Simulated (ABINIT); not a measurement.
# SiC (P6_3mc): a self-consistent loop beyond G0W0, cycle by cycle

Wanted: G0W0 and self-consistent gaps of SiC (P6_3mc), with the cost of the cycles.

Program: ABINIT 10.8.3. Level of theory: PBE and many-body steps on it, plane waves. Results are calculated unless marked as measured.

**The experiments to reproduce.**

- Gap 3.2 eV: experimental band gap quoted from earlier work; bulk crystal (quoted in “Local vibrational modes of Si vacancy spin qubits in SiC”, 2020, arxiv:2002.00067).

- Gap 3.285 eV: band gap at low temperature, quoted from earlier experiments; bulk crystal (quoted in “Excitation properties of the divacancy in 4H-SiC”, 2018, arxiv:1804.01167).

- Gap 3.26 eV: band gap of pure 4H-SiC, stated as experimental; bulk crystal (pure 4H-SiC, measurement details not given) (quoted in “IBIL Measurement and Optical Simulation of the DI Center in 4H-SiC”, 2023, pmc:10096426).

### 1. The starting structure

It takes space group P6_3mc (No. 186, hexagonal). The conventional cell has a = 3.076 Å, b = 3.076 Å, c = 10.071 Å, α = 90.00°, β = 90.00°, γ = 120.00°. Nearest to Si lie 4 C at 1.88 to 1.89 Å. Nearest to C lie 4 Si at 1.88 to 1.89 Å. Nearest to C lie 4 Si at 1.88 to 1.89 Å. Farther neighbours are not listed.

The cell and positions are those that the Materials Project relaxed with its own functionals (PBE, PBE+U or r2SCAN), kept fixed.

### 2. Empty states on the mesh, 3×3×2 mesh, 156 bands

This step: ABINIT 10.8.3; DFT, PBE, plane waves, norm-conserving pseudopotentials.

The sums over transitions need many empty states on a uniform mesh; this step solves for them.

run.abi reads:

```
acell 3*1.0 Angstrom
rprim 
  3.075694149693 -0.000000000023 0.000000000000
  -1.537847074826 2.663629267917 0.000000000000
  0.000000000000 0.000000000000 10.070646480000
ntypat 2
znucl 14 6
natom 8
typat 1 1 1 1 2 2 2 2
xred 
  0.666666666667 0.333333333333 0.937841980000
  0.333333333333 0.666666666667 0.437841980000
  0.000000000000 0.000000000000 0.687894380000
  0.000000000000 0.000000000000 0.187894380000
  0.666666666667 0.333333333333 0.749802590000
  0.333333333333 0.666666666667 0.249802590000
  0.000000000000 0.000000000000 0.500460050000
  0.000000000000 0.000000000000 0.000460050000
pp_dirpath "pseudos"
pseudos "Si.upf, C.upf"
ecut 37
ngkpt 3 3 2
nshiftk 1
shiftk 0 0 0
kptopt 1
chksymbreak 0
iscf -2
irdden 1
istwfk *1
nband 156
nbdbuf 14
tolwfr 1e-09
nstep 60
prtvol 0
indata_prefix "in"
outdata_prefix "out"
tmpdata_prefix "tmp"
```

Started as:

```bash
OMP_NUM_THREADS=1 mpirun -n 4 abinit run.abi > log
```

Numbers of over 12 decimals in the logs are rounded to 6 here.

The program printed:

```text
.Version 10.8.3 of ABINIT. v10.8.2 released Aug 2026.

 Symmetries : space group P6_3 m c (#186); Bravais hP (primitive hexag.)
[... echo of the input left out ...]
== DATASET  1 ==================================================================
-   mpi_nproc: 4, omp_nthreads: 1 (-1 if OMP is not activated)

--- !DatasetInfo
iteration_state: {dtset: 1, }
dimensions: {natom: 8, nkpt: 6, mband: 156, nsppol: 1, nspinor: 1, nspden: 1, mpw: 6030, }
cutoff_energies: {ecut:  37.0, pawecutdg:  -1.0, }
[...]
2.56667    2.57434    2.59616    2.62426    2.63467    2.63467    2.65819    2.65819
   2.68954    2.68954    2.69790    2.69790    2.70547    2.75766    2.75769    2.78295
   2.78364    2.78558    2.79261    2.79472
 prteigrs : prtvol=0 or 1, do not print more k-points.

== END DATASET(S) ==============================================================
================================================================================

 -outvars: echo values of variables after computation  --------
            nband         156
             nkpt           6
          spgroup         186
 [... the other variables as echoed above ...]

 Calculation completed.
```

The job ended after 37 s (4 MPI ranks of AMD EPYC 9R45, shared host; peak memory 0.43 GiB).

Numbers from this step:

| Quantity | Value |
| --- | --- |
| gap | 3.011 eV |
| k of the valence top | 0, 0, 0 |
| k of the conduction bottom | 0.3333, 0, 0 |
| least direct gap | 3.856 eV |
| k points computed | 6 |
| lowest point of the top converged band, above the valence top | 64.1533 eV |

On this mesh the gap is 3.011 eV.

The density comes from a self-consistent run that is not shown.

### 3. Screening, 3×3×2 mesh, 142 bands, screening to 130.6 eV

The RPA dielectric matrix is built and inverted for each q.

This step: RPA screening on PBE, plane waves, norm-conserving pseudopotentials.

Edit run.abi of step 2 so:

```diff
@@ -26,10 +26,11 @@
 chksymbreak 0
-iscf -2
-irdden 1
 istwfk *1
-nband 156
-nbdbuf 14
-tolwfr 1e-09
-nstep 60
-prtvol 0
+occopt 1
+irdwfk 1
+optdriver 3
+nband 142
+ecuteps 4.8
+inclvkb 2
+awtr 1
+symchi 1
 indata_prefix "in"
```

The program printed:

```text
.Version 10.8.3 of ABINIT. v10.8.2 released Aug 2026.

 Symmetries : space group P6_3 m c (#186); Bravais hP (primitive hexag.)
[... echo of the input left out ...]
== DATASET  1 ==================================================================
-   mpi_nproc: 4, omp_nthreads: 1 (-1 if OMP is not activated)

--- !DatasetInfo
iteration_state: {dtset: 1, }
dimensions: {natom: 8, nkpt: 6, mband: 142, nsppol: 1, nspinor: 1, nspden: 1, mpw: 6030, }
cutoff_energies: {ecut:  37.0, pawecutdg:  -1.0, }
electrons: {nelect:   3.20000000E+01, charge:   0.00000000E+00, occopt:   1.00000000E+00, tsmear:   1.00000000E-02, }

 SCREENING: Calculation of the susceptibility and dielectric matrices

 Based on a program developped by R.W. Godby, V. Olevano, G. Onida, and L. Reining.
 Incorporated in ABINIT by V. Olevano, G.-M. Rignanese, and M. Torrent.
.Using double precision arithmetic ; gwpc =  8

[... cell and pseudopotentials left out ...]
--------------------------------------------------------------------------------

 ==== K-mesh for the wavefunctions ====
 Number of points in the irreducible wedge :     6
[... list of points left out ...]
 Together with 12 symmetry operations and time-reversal symmetry
 yields    18 points in the full Brillouin Zone.

 ==== Q-mesh for the screening function ====
 Number of points in the irreducible wedge :     6
[... list of points left out ...]
 Together with 12 symmetry operations and time-reversal symmetry
 yields    18 points in the full Brillouin Zone.

 setmesh: FFT mesh size selected  =    20x   20x   72
          total number of points  =        28800

 vcoul_init : cutoff-mode = AUXILIARY_FUNCTION
 q-points for optical limit:   1
     1)      0.000010    0.000020    0.000030

- screening: taking advantage of time-reversal symmetry
- Maximum band index for partially occupied states nbvw = 16
- Remaining bands to be divided among processors   nbcw = 126
- Number of bands treated by each node ~31

 Number of electrons calculated from density =   32.0000; Expected =   32.0000
 average of density, n =  0.057475
 r_s =    1.6075
 omega_plasma =   23.1257 [eV]

 calculating chi0 at frequencies [eV] :
  1    0.000000E+00    0.000000E+00
  2    0.000000E+00    2.312571E+01

--------------------------------------------------------------------------------
  q-point number  1        q = ( 0.000000, 0.000000, 0.000000) [r.l.u.]
--------------------------------------------------------------------------------
[... chi0 elements left out ...]
 For q-point:  0.000010 0.000020 0.000030
  dielectric constant =   9.4936
  dielectric constant without local fields =  10.3802

  Average fulfillment of the sum rule on Im[epsilon] for q-point    1 :     82.91  [%]
[... wings left out ...]
  q-point number  2        q = ( 0.333333, 0.000000, 0.000000) [r.l.u.]
--------------------------------------------------------------------------------
[... chi0 elements left out ...]
  Average fulfillment of the sum rule on Im[epsilon] for q-point    2 :     81.03  [%]

 [... 4 further q-points ...]
```

Run time: 15 s. Hardware: 4 MPI ranks; peak memory 1.1 GiB; 61 s of CPU time.

Numbers from this step:

```yaml
eps_infinity_with_local_fields_on_this_mesh_along_the_program_s_q_direction: 9.494
the_same_without_local_fields: 10.38
plasma_frequency: 23.13 eV
plane_waves_in_the_screening_matrix: 265
```

Local fields lower ε∞ by 9 %. On a Γ-centred mesh this coarse the value itself is usually too large, while a short band sum pulls it down.

### 4. G0W0

The self-energy is evaluated for the states that the input lists, and the levels follow from it, in one-shot runs by the linearised quasiparticle equation.

This step: G0W0 on PBE, plane waves, norm-conserving pseudopotentials.

Edit run.abi of step 3 so:

```diff
@@ -29,8 +29,17 @@
 irdwfk 1
-optdriver 3
+optdriver 4
 nband 142
+gwcalctyp 0
+ecutsigx 37
+symsigma 1
+nkptgw 2
+kptgw 
+  0.0000000000 0.0000000000 0.0000000000
+  0.3333333333 0.0000000000 0.0000000000
+bdgw 
+  15 18
+  15 18
 ecuteps 4.8
-inclvkb 2
-awtr 1
-symchi 1
+irdscr 1
+ppmodel 1
 indata_prefix "in"
```

The program printed:

```text
.Version 10.8.3 of ABINIT. v10.8.2 released Aug 2026.

 Symmetries : space group P6_3 m c (#186); Bravais hP (primitive hexag.)
[... echo of the input left out ...]
== DATASET  1 ==================================================================
-   mpi_nproc: 4, omp_nthreads: 1 (-1 if OMP is not activated)

--- !DatasetInfo
iteration_state: {dtset: 1, }
dimensions: {natom: 8, nkpt: 6, mband: 142, nsppol: 1, nspinor: 1, nspden: 1, mpw: 6030, }
cutoff_energies: {ecut:  37.0, pawecutdg:  -1.0, }
electrons: {nelect:   3.20000000E+01, charge:   0.00000000E+00, occopt:   1.00000000E+00, tsmear:   1.00000000E-02, }

 SIGMA: Calculation of the GW corrections

 Based on a program developped by R.W. Godby, V. Olevano, G. Onida, and L. Reining.
 Incorporated in ABINIT by V. Olevano, G.-M. Rignanese, and M. Torrent.
.Using double precision arithmetic ; gwpc =  8

[... cell and pseudopotentials left out ...]
--------------------------------------------------------------------------------

 ==== K-mesh for the wavefunctions ====
 Number of points in the irreducible wedge :     6
[... list of points left out ...]
 Together with 12 symmetry operations and time-reversal symmetry
 yields    18 points in the full Brillouin Zone.

 ==== Q-mesh for screening function ====
 Number of points in the irreducible wedge :     6
[... list of points left out ...]
 Together with 12 symmetry operations and time-reversal symmetry
 yields    18 points in the full Brillouin Zone.

 vcoul_init : cutoff-mode = AUXILIARY_FUNCTION
 q-points for optical limit:   1
     1)      0.000010    0.000020    0.000030
 setmesh: FFT mesh size selected  =    27x   27x  108
          total number of points  =        78732

 Number of electrons calculated from density =   32.0000; Expected =   32.0000
 average of density, n =  0.057475
 r_s =    1.6075
 omega_plasma =   23.1257 [eV]

 === KS Band Gaps ===
  >>>> For spin  1
   Minimum direct gap =   3.8565 [eV], located at k-point      :   0.3333  0.0000  0.0000
   Fundamental gap    =   3.0114 [eV], Top of valence bands at :   0.0000  0.0000  0.0000
                                       Bottom of conduction at :   0.3333  0.0000  0.0000
 SIGMA fundamental parameters:
 PLASMON POLE MODEL  1
 number of plane-waves for SigmaX                 5975
 number of plane-waves for SigmaC and W            265
 number of plane-waves for wavefunctions          5975
 number of bands                                   142
 number of independent spin polarizations            1
 number of spinorial components                      1
 number of k-points in IBZ                           6
 number of q-points in IBZ                           6
 number of symmetry operations                      12
 number of k-points in BZ                           18
 number of q-points in BZ                           18
 number of frequencies for dSigma/dE                 9
 frequency step for dSigma/dE [eV]                0.25
 number of omega for Sigma on real axis              0
 max omega for Sigma on real axis  [eV]           0.00
 zcut for avoiding poles [eV]                     0.10

 EPSILON^-1 parameters (SCR file):
 dimension of the eps^-1 matrix on file            265
 dimension of the eps^-1 matrix used               265
 number of plane-waves for wavefunctions          5975
 number of bands                                   142
 number of q-points in IBZ                           6
 number of frequencies                               2
 number of real frequencies                          1
 number of imag frequencies                          1

 matrix elements of self-energy operator (all in [eV])

 Perturbative Calculation

--- !SelfEnergy_ee
iteration_state: {dtset: 1, }
kpoint     : [   0.000,    0.000,    0.000, ]
spin       : 1
KS_gap     :    5.111
QP_gap     :    5.920
Delta_QP_KS:    0.809
data: !SigmaeeData |
     Band     E0 <VxcDFT>   SigX SigC(E0)      Z dSigC/dE  Sig(E)    E-E0       E
       15   6.937 -15.028 -17.086   2.294   0.805  -0.242 -14.838   0.190   7.128
       16   6.937 -15.028 -17.086   2.294   0.805  -0.242 -14.838   0.190   7.128
       17  12.049 -12.102  -6.533  -4.346   0.816  -0.225 -11.103   0.999  13.048
       18  12.628 -12.011  -6.347  -4.452   0.815  -0.227 -11.023   0.987  13.615

--- !SelfEnergy_ee
iteration_state: {dtset: 1, }
kpoint     : [   0.333,    0.000,    0.000, ]
spin       : 1
KS_gap     :    3.856
QP_gap     :    4.592
Delta_QP_KS:    0.736
data: !SigmaeeData |
     Band     E0 <VxcDFT>   SigX SigC(E0)      Z dSigC/dE  Sig(E)    E-E0       E
       15   5.565 -14.060 -16.006   2.039   0.807  -0.238 -13.985   0.075   5.640
       16   6.092 -14.663 -16.967   2.389   0.804  -0.244 -14.595   0.068   6.160
       17   9.949 -10.768  -5.967  -3.833   0.829  -0.206  -9.965   0.803  10.752
       18  10.185 -10.837  -6.112  -3.751   0.829  -0.206 -10.029   0.808  10.992

== END DATASET(S) ==============================================================
================================================================================

 -outvars: echo values of variables after computation  --------
           etotal      0.0000000000E+00
            nband         142
             nkpt           6
          spgroup         186
 [... the other variables as echoed above ...]

 Calculation completed.
```

The job ended after 7.7 s (4 MPI ranks; peak memory 0.91 GiB).

This step gave:

```yaml
g0w0_gap_on_the_points_computed: 3.624 eV
starting_gap_on_the_mesh: 3.011 eV
k_of_the_valence_top: 0, 0, 0
k_of_the_conduction_bottom: 0.3333, 0, 0
z_at_the_valence_top: 0.805
z_at_the_conduction_bottom: 0.829
least_direct_g0w0_gap_on_the_computed_points: 4.592 eV
```

The gap on the mesh goes from 3.01 eV to 3.62 eV, a correction of +0.61 eV.

### 5. evGW0, cycle 1

This step: evGW0 on PBE, plane waves, norm-conserving pseudopotentials.

Edit run.abi of step 4 so:

```diff
@@ -31,6 +31,6 @@
 nband 142
-gwcalctyp 0
+gwcalctyp 10
 ecutsigx 37
 symsigma 1
-nkptgw 2
+nkptgw 6
 kptgw 
@@ -38,5 +38,13 @@
   0.3333333333 0.0000000000 0.0000000000
+  0.3333333333 0.3333333333 0.0000000000
+  0.0000000000 0.0000000000 0.5000000000
+  0.3333333333 0.0000000000 0.5000000000
+  0.3333333333 0.3333333333 0.5000000000
 bdgw 
-  15 18
-  15 18
+  1 24
+  1 24
+  1 24
+  1 24
+  1 24
+  1 24
 ecuteps 4.8
```

The program printed:

```text
.Version 10.8.3 of ABINIT. v10.8.2 released Aug 2026.

 Symmetries : space group P6_3 m c (#186); Bravais hP (primitive hexag.)
[... echo of the input left out ...]
== DATASET  1 ==================================================================
-   mpi_nproc: 4, omp_nthreads: 1 (-1 if OMP is not activated)

--- !DatasetInfo
iteration_state: {dtset: 1, }
dimensions: {natom: 8, nkpt: 6, mband: 142, nsppol: 1, nspinor: 1, nspden: 1, mpw: 6030, }
cutoff_energies: {ecut:  37.0, pawecutdg:  -1.0, }
electrons: {nelect:   3.20000000E+01, charge:   0.00000000E+00, occopt:   1.00000000E+00, tsmear:   1.00000000E-02, }

 SIGMA: Calculation of the GW corrections

 Based on a program developped by R.W. Godby, V. Olevano, G. Onida, and L. Reining.
 Incorporated in ABINIT by V. Olevano, G.-M. Rignanese, and M. Torrent.
.Using double precision arithmetic ; gwpc =  8

[... cell and pseudopotentials left out ...]
--------------------------------------------------------------------------------

 ==== K-mesh for the wavefunctions ====
 Number of points in the irreducible wedge :     6
[... list of points left out ...]
 Together with 12 symmetry operations and time-reversal symmetry
 yields    18 points in the full Brillouin Zone.

 ==== Q-mesh for screening function ====
 Number of points in the irreducible wedge :     6
[... list of points left out ...]
 Together with 12 symmetry operations and time-reversal symmetry
 yields    18 points in the full Brillouin Zone.

 vcoul_init : cutoff-mode = AUXILIARY_FUNCTION
 q-points for optical limit:   1
     1)      0.000010    0.000020    0.000030
 setmesh: FFT mesh size selected  =    27x   27x  108
          total number of points  =        78732

 Number of electrons calculated from density =   32.0000; Expected =   32.0000
[...]
data: !SigmaeeData |
     Band     E_DFT   <VxcDFT>   E(N-1)  <Hhartree>   SigX  SigC[E(N-1)]    Z     dSigC/dE  Sig[E(N)]  DeltaE  E(N)_pert E(N)_diago
[...]
--- !SelfEnergy_ee
iteration_state: {dtset: 1, }
kpoint     : [   0.333,    0.333,    0.500, ]
spin       : 1
KS_gap     :    5.702
QP_gap     :    6.550
Delta_QP_KS:    0.848
data: !SigmaeeData |
     Band     E_DFT   <VxcDFT>   E(N-1)  <Hhartree>   SigX  SigC[E(N-1)]    Z     dSigC/dE  Sig[E(N)]  DeltaE  E(N)_pert E(N)_diago
[...]
23    15.735   -12.521    15.735    28.256    -6.300    -4.746     0.806    -0.241   -11.333     1.188    16.923    17.209
       24    15.735   -12.521    15.735    28.256    -6.300    -4.746     0.806    -0.241   -11.333     1.188    16.923    17.209

 New Fermi energy :        3.333838E-01 Ha ,    9.071835E+00 eV
 New Exchange energy :    -1.043615E+01 Ha ,   -2.839820E+02 eV

 === QP Band Gaps ===
  >>>> For spin  1
   Minimum direct gap =   4.7409 [eV], located at k-point      :   0.3333  0.0000  0.0000
   Fundamental gap    =   3.6913 [eV], Top of valence bands at :   0.0000  0.0000  0.0000
                                       Bottom of conduction at :   0.3333  0.0000  0.0000

 writing QP data on file : out_QPS

 Convergence of QP corrections
 >>>>> For spin  1 <<<<<
.  kptgw no:  1; Maximum DeltaE = (   0.999   0.000) for band index: 17
.  kptgw no:  2; Maximum DeltaE = (   1.172  -0.000) for band index: 24
.  kptgw no:  3; Maximum DeltaE = (   1.272  -0.000) for band index: 24
.  kptgw no:  4; Maximum DeltaE = (   0.996  -0.000) for band index: 18
.  kptgw no:  5; Maximum DeltaE = (   1.101  -0.001) for band index: 23
.  kptgw no:  6; Maximum DeltaE = (   1.188   0.001) for band index: 23

== END DATASET(S) ==============================================================
================================================================================

 -outvars: echo values of variables after computation  --------
           etotal      0.0000000000E+00
            nband         142
             nkpt           6
          spgroup         186
 [... the other variables as echoed above ...]

 Calculation completed.
```

It took 93 s on 4 MPI ranks; peak memory 1.5 GiB; 6.2 min of CPU time.

Numbers from this step:

```yaml
quasiparticle_gap_on_the_mesh: 3.691 eV
gap_of_the_density_functional_on_the_mesh: 3.011 eV
k_of_the_valence_top: 0, 0, 0
k_of_the_conduction_bottom: 0.3333, 0, 0
z_at_the_valence_top: 0.805
z_at_the_conduction_bottom: 0.829
least_direct_quasiparticle_gap_on_the_computed_points: 4.74 eV
```

Against G0W0 in ABINIT (3×3×2 mesh, 142 bands, screening to 130.6 eV, Godby-Needs plasmon pole), the gap moves by +0.067 eV. This first cycle still uses the starting levels; it takes the full correction, at all points of the mesh, and its linearised value is 3.591 eV, which differs from the one-shot value, so the two runs differ in points or set-up as well.

### 6. evGW0, cycle 2

The corrected levels of the last cycle go back in.

Edit run.abi of step 5 so:

```diff
@@ -52,2 +52,3 @@
 ppmodel 1
+irdqps 1
 indata_prefix "in"
```

The program printed:

```text
.Version 10.8.3 of ABINIT. v10.8.2 released Aug 2026.

 Symmetries : space group P6_3 m c (#186); Bravais hP (primitive hexag.)
[... echo of the input left out ...]
== DATASET  1 ==================================================================
-   mpi_nproc: 4, omp_nthreads: 1 (-1 if OMP is not activated)

--- !DatasetInfo
iteration_state: {dtset: 1, }
dimensions: {natom: 8, nkpt: 6, mband: 142, nsppol: 1, nspinor: 1, nspden: 1, mpw: 6030, }
cutoff_energies: {ecut:  37.0, pawecutdg:  -1.0, }
[...]
.  kptgw no:  4; Maximum DeltaE = (  -0.132  -0.000) for band index: 19
.  kptgw no:  5; Maximum DeltaE = (  -0.155  -0.000) for band index: 23
.  kptgw no:  6; Maximum DeltaE = (  -0.174  -0.000) for band index: 24

== END DATASET(S) ==============================================================
================================================================================

 -outvars: echo values of variables after computation  --------
           etotal      0.0000000000E+00
            nband         142
             nkpt           6
          spgroup         186
 [... the other variables as echoed above ...]

 Calculation completed.
```

Elapsed: 94 s, on 4 MPI ranks; peak memory 1.5 GiB.

This step gave:

```
quasiparticle gap on the mesh                         : 3.667 eV
gap of the density functional on the mesh             : 3.011 eV
k of the valence top                                  : 0, 0, 0
k of the conduction bottom                            : 0.3333, 0, 0
least direct quasiparticle gap on the computed points : 4.680 eV
```

Against the cycle before, the gap moves by −0.024 eV.

(Continued in part 2 of 2.)

[Paths, hosts, dates, memory and timing lines, banners, echoed tables and standing remarks are left out of the program output.]

[Logs are printed without paths, hosts, clocks, repeated set-up lines and the standing remarks that a program may print on its own settings, such as how far it seeks lower states.]

[Runs of the session that timed out or met a known fault of the program may be left out.]

[Hosts, paths, dates, database ids (printed as entryN), source tags and the programs' standing remarks are cut or masked in the printed files.]

[G0W0 gaps are taken among the corrected bands and points alone; a level outside them can change the order at an edge.]

[Where the unnamed code stands beside ABINIT at settings called matched, ABINIT's density can come from a denser mesh and the files from another edition; pairs whose starting gaps differed by over 0.03 eV were left out, so agreement reads better than it is.]
